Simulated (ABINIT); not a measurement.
# Cl (Cmce): G0W0 in ABINIT against the bands in the screening

How does the gap of Cl (Cmce) converge in the bands in the screening?

Calculated with ABINIT 10.8.3; PBE and many-body steps on it, plane waves.

Report form: the programs' logs are mostly left out.

### Step 1. The structure

It takes space group Cmce (No. 64, orthorhombic). Conventional cell: a = 6.290 Å, b = 4.500 Å, c = 8.210 Å, α = 90.00°, β = 90.00°, γ = 90.00°. Nearest to Cl lie 1 Cl at 2.02 Å.

The cell and positions come from the Crystallography Open Database and are kept as given unless a step says otherwise.

### Step 2. Screening, 4×4×2 mesh, 22 bands, screening to 130.6 eV

This step: ABINIT 10.8.3; RPA screening on PBE, plane waves, norm-conserving pseudopotentials.

The RPA dielectric matrix is built and inverted for each q.

The input, run.abi:

```
acell 3*1.0 Angstrom
rprim 
  3.145000000000 -2.250000000000 0.000000000000
  3.145000000000 2.250000000000 0.000000000000
  0.000000000000 0.000000000000 8.210000000000
ntypat 1
znucl 17
natom 4
typat 1 1 1 1
xred 
  0.870000000000 0.130000000000 0.100000000000
  0.630000000000 0.370000000000 0.600000000000
  0.130000000000 0.870000000000 0.900000000000
  0.370000000000 0.630000000000 0.400000000000
pp_dirpath "pseudos"
pseudos "Cl.upf"
ecut 25
ngkpt 4 4 2
nshiftk 1
shiftk 0 0 0
kptopt 1
chksymbreak 0
istwfk *1
occopt 1
irdwfk 1
optdriver 3
nband 22
ecuteps 4.8
inclvkb 2
awtr 1
symchi 1
indata_prefix "in"
outdata_prefix "out"
tmpdata_prefix "tmp"
```

Launch:

```
$ OMP_NUM_THREADS=1 mpirun -n 4 abinit run.abi > log
```

Run time: 9.2 s. Hardware: 4 MPI ranks of Arm Neoverse V2, shared host; peak memory 0.9 GiB; 37 s of CPU time.

This step gave:

- ε∞ with local fields, on this mesh, along the program's q direction: 2.531
- the same without local fields: 2.895
- plasma frequency: 18.23 eV
- plane waves in the screening matrix: 403

Local fields lower ε∞ by 13 %. On a Γ-centred mesh this coarse the value itself is usually too large, while a short band sum pulls it down.

### Step 3. 22 bands

This step: G0W0 on PBE, plane waves, norm-conserving pseudopotentials.

Edit run.abi of step 2 so:

```diff
@@ -25,8 +25,17 @@
 irdwfk 1
-optdriver 3
-nband 22
+optdriver 4
+nband 101
+gwcalctyp 0
+ecutsigx 25
+symsigma 1
+nkptgw 2
+kptgw 
+  0.5000000000 0.5000000000 0.0000000000
+  0.0000000000 0.0000000000 0.0000000000
+bdgw 
+  13 16
+  13 16
 ecuteps 4.8
-inclvkb 2
-awtr 1
-symchi 1
+irdscr 1
+ppmodel 1
 indata_prefix "in"
```

Elapsed: 20 s, on 4 MPI ranks; peak memory 1.7 GiB.

This step gave:

```
G0W0 gap on the points computed              : 6.326 eV
starting gap on the mesh                     : 2.469 eV
k of the valence top                         : 0.5, 0.5, 0
k of the conduction bottom                   : 0, 0, 0
Z at the valence top                         : 0.79
Z at the conduction bottom                   : 0.785
least direct G0W0 gap on the computed points : 6.377 eV
```

### Step 4. Screening, 4×4×2 mesh, 34 bands, screening to 130.6 eV

This step: RPA screening on PBE, plane waves, norm-conserving pseudopotentials.

Edit run.abi of step 3 so:

```diff
@@ -25,17 +25,8 @@
 irdwfk 1
-optdriver 4
-nband 101
-gwcalctyp 0
-ecutsigx 25
-symsigma 1
-nkptgw 2
-kptgw 
-  0.5000000000 0.5000000000 0.0000000000
-  0.0000000000 0.0000000000 0.0000000000
-bdgw 
-  13 16
-  13 16
+optdriver 3
+nband 34
 ecuteps 4.8
-irdscr 1
-ppmodel 1
+inclvkb 2
+awtr 1
+symchi 1
 indata_prefix "in"
```

It took 19 s on 4 MPI ranks; peak memory 1 GiB; 76 s of CPU time.

Numbers from this step:

```
ε∞ with local fields, on this mesh, along the program's q direction : 2.763
the same without local fields                                       : 3.382
plasma frequency                                                    : 18.23 eV
plane waves in the screening matrix                                 : 403
```

### Step 5. 34 bands

The self-energy is evaluated for the states that the input lists, and the levels follow from it, in one-shot runs by the linearised quasiparticle equation.

This step: G0W0 on PBE, plane waves, norm-conserving pseudopotentials.

Edit run.abi of step 4 so:

```diff
@@ -25,8 +25,17 @@
 irdwfk 1
-optdriver 3
-nband 34
+optdriver 4
+nband 101
+gwcalctyp 0
+ecutsigx 25
+symsigma 1
+nkptgw 2
+kptgw 
+  0.5000000000 0.5000000000 0.0000000000
+  0.0000000000 0.0000000000 0.0000000000
+bdgw 
+  13 16
+  13 16
 ecuteps 4.8
-inclvkb 2
-awtr 1
-symchi 1
+irdscr 1
+ppmodel 1
 indata_prefix "in"
```

It took 20 s on 4 MPI ranks; peak memory 1.7 GiB.

This step gave:

| Quantity | Value |
| --- | --- |
| G0W0 gap on the points computed | 5.847 eV |
| starting gap on the mesh | 2.469 eV |
| k of the valence top | 0.5, 0.5, 0 |
| k of the conduction bottom | 0, 0, 0 |
| Z at the valence top | 0.791 |
| Z at the conduction bottom | 0.793 |
| least direct G0W0 gap on the computed points | 5.898 eV |

The gap on the mesh goes from 2.47 eV to 5.85 eV, a correction of +3.38 eV.

### Step 6. Screening, 4×4×2 mesh, 101 bands, screening to 130.6 eV

This step: RPA screening on PBE, plane waves, norm-conserving pseudopotentials.

Edit run.abi of step 5 so:

```diff
@@ -25,17 +25,8 @@
 irdwfk 1
-optdriver 4
+optdriver 3
 nband 101
-gwcalctyp 0
-ecutsigx 25
-symsigma 1
-nkptgw 2
-kptgw 
-  0.5000000000 0.5000000000 0.0000000000
-  0.0000000000 0.0000000000 0.0000000000
-bdgw 
-  13 16
-  13 16
 ecuteps 4.8
-irdscr 1
-ppmodel 1
+inclvkb 2
+awtr 1
+symchi 1
 indata_prefix "in"
```

Run time: 70 s. Hardware: 4 MPI ranks; peak memory 1.5 GiB.

This step gave:

```
ε∞ with local fields, on this mesh, along the program's q direction : 2.808
the same without local fields                                       : 3.458
plasma frequency                                                    : 18.23 eV
plane waves in the screening matrix                                 : 403
```

### Step 7. 101 bands

This step: G0W0 on PBE, plane waves, norm-conserving pseudopotentials.

Edit run.abi of step 6 so:

```diff
@@ -25,8 +25,17 @@
 irdwfk 1
-optdriver 3
+optdriver 4
 nband 101
+gwcalctyp 0
+ecutsigx 25
+symsigma 1
+nkptgw 2
+kptgw 
+  0.5000000000 0.5000000000 0.0000000000
+  0.0000000000 0.0000000000 0.0000000000
+bdgw 
+  13 16
+  13 16
 ecuteps 4.8
-inclvkb 2
-awtr 1
-symchi 1
+irdscr 1
+ppmodel 1
 indata_prefix "in"
```

It took 20 s on 4 MPI ranks; peak memory 1.7 GiB.

Numbers from this step:

```yaml
g0w0_gap_on_the_points_computed: 5.661 eV
starting_gap_on_the_mesh: 2.469 eV
k_of_the_valence_top: 0.5, 0.5, 0
k_of_the_conduction_bottom: 0, 0, 0
least_direct_g0w0_gap_on_the_computed_points: 5.713 eV
```

Against the run before, the gap moves by −0.186 eV.

### Step 8. Screening, 4×4×2 mesh, 217 bands, screening to 130.6 eV

This step: RPA screening on PBE, plane waves, norm-conserving pseudopotentials.

Edit run.abi of step 7 so:

```diff
@@ -25,17 +25,8 @@
 irdwfk 1
-optdriver 4
-nband 101
-gwcalctyp 0
-ecutsigx 25
-symsigma 1
-nkptgw 2
-kptgw 
-  0.5000000000 0.5000000000 0.0000000000
-  0.0000000000 0.0000000000 0.0000000000
-bdgw 
-  13 16
-  13 16
+optdriver 3
+nband 217
 ecuteps 4.8
-irdscr 1
-ppmodel 1
+inclvkb 2
+awtr 1
+symchi 1
 indata_prefix "in"
```

It took 2.6 min on 4 MPI ranks; peak memory 2.4 GiB; 10 min of CPU time.

Numbers from this step:

```yaml
eps_infinity_with_local_fields_on_this_mesh_along_the_program_s_q_direction: 2.813
the_same_without_local_fields: 3.462
plasma_frequency: 18.23 eV
plane_waves_in_the_screening_matrix: 403
```

### Step 9. 217 bands

This step: G0W0 on PBE, plane waves, norm-conserving pseudopotentials.

Edit run.abi of step 8 so:

```diff
@@ -25,8 +25,17 @@
 irdwfk 1
-optdriver 3
-nband 217
+optdriver 4
+nband 101
+gwcalctyp 0
+ecutsigx 25
+symsigma 1
+nkptgw 2
+kptgw 
+  0.5000000000 0.5000000000 0.0000000000
+  0.0000000000 0.0000000000 0.0000000000
+bdgw 
+  13 16
+  13 16
 ecuteps 4.8
-inclvkb 2
-awtr 1
-symchi 1
+irdscr 1
+ppmodel 1
 indata_prefix "in"
```

It took 20 s on 4 MPI ranks; peak memory 1.7 GiB.

This step gave:

```
G0W0 gap on the points computed              : 5.640 eV
starting gap on the mesh                     : 2.469 eV
k of the valence top                         : 0.5, 0.5, 0
k of the conduction bottom                   : 0, 0, 0
least direct G0W0 gap on the computed points : 5.692 eV
```

Against the run before, the gap moves by −0.021 eV.

### Step 10. The runs together

Times are wall times on 4 MPI ranks of Arm Neoverse V2, shared host, good to a factor of about two. A run's time includes the screening step that it read.

| run | mesh | bands | screening cutoff (eV) | DFT gap (eV) | gap on the mesh (eV) | direct (eV) | ε∞ used | time |
| --- | --- | --- | --- | --- | --- | --- | --- | --- |
| 22 bands | 4×4×2 | 101 | 130.6 | 2.469 | 6.326 | 6.377 | 2.53 | 29 s |
| 34 bands | 4×4×2 | 101 | 130.6 | 2.469 | 5.847 | 5.898 | 2.76 | 39 s |
| 101 bands | 4×4×2 | 101 | 130.6 | 2.469 | 5.661 | 5.713 | 2.81 | 90 s |
| 217 bands | 4×4×2 | 101 | 130.6 | 2.469 | 5.640 | 5.692 | 2.81 | 2.9 min |

### Step 11. Outcome

```json
{
 "22 bands": "6.326 eV",
 "34 bands": "5.847 eV",
 "101 bands": "5.661 eV",
 "217 bands": "5.640 eV",
 "known limits": "not at the basis limit; coarse k mesh"
}
```

In words: The setting moved: bands in the screening. From 22 bands to 217 bands the gap moves by −0.69 eV, for 6.0 times the time. The last step still moves it by −0.021 eV. Bands and screening cutoff are coupled, so a series along one setting does not show full convergence. Bands and cutoff are finite, so the gap is not at the basis limit. The miss can reach some tenths of an eV and take either sign; the mesh is an error of its own. In the G0W0 runs levels were corrected at 2 k points alone, so a gap called «on the mesh» is the least over those, and an edge elsewhere would be missed. The 4×4×2 mesh is coarse for this cell, which bears on the long-range parts of exchange and screening.

[Paths, hosts, dates, memory and timing lines, banners, echoed tables and standing remarks are left out of the program output.]

[Logs are printed without paths, hosts, clocks, repeated set-up lines and the standing remarks that a program may print on its own settings, such as how far it seeks lower states.]

[Runs of the session that timed out or met a known fault of the program may be left out.]

[Hosts, paths, dates, database ids (printed as entryN), source tags and the programs' standing remarks are cut or masked in the printed files.]

[G0W0 gaps are taken among the corrected bands and points alone; a level outside them can change the order at an edge.]

[Where the unnamed code stands beside ABINIT at settings called matched, ABINIT's density can come from a denser mesh and the files from another edition; pairs whose starting gaps differed by over 0.03 eV were left out, so agreement reads better than it is.]
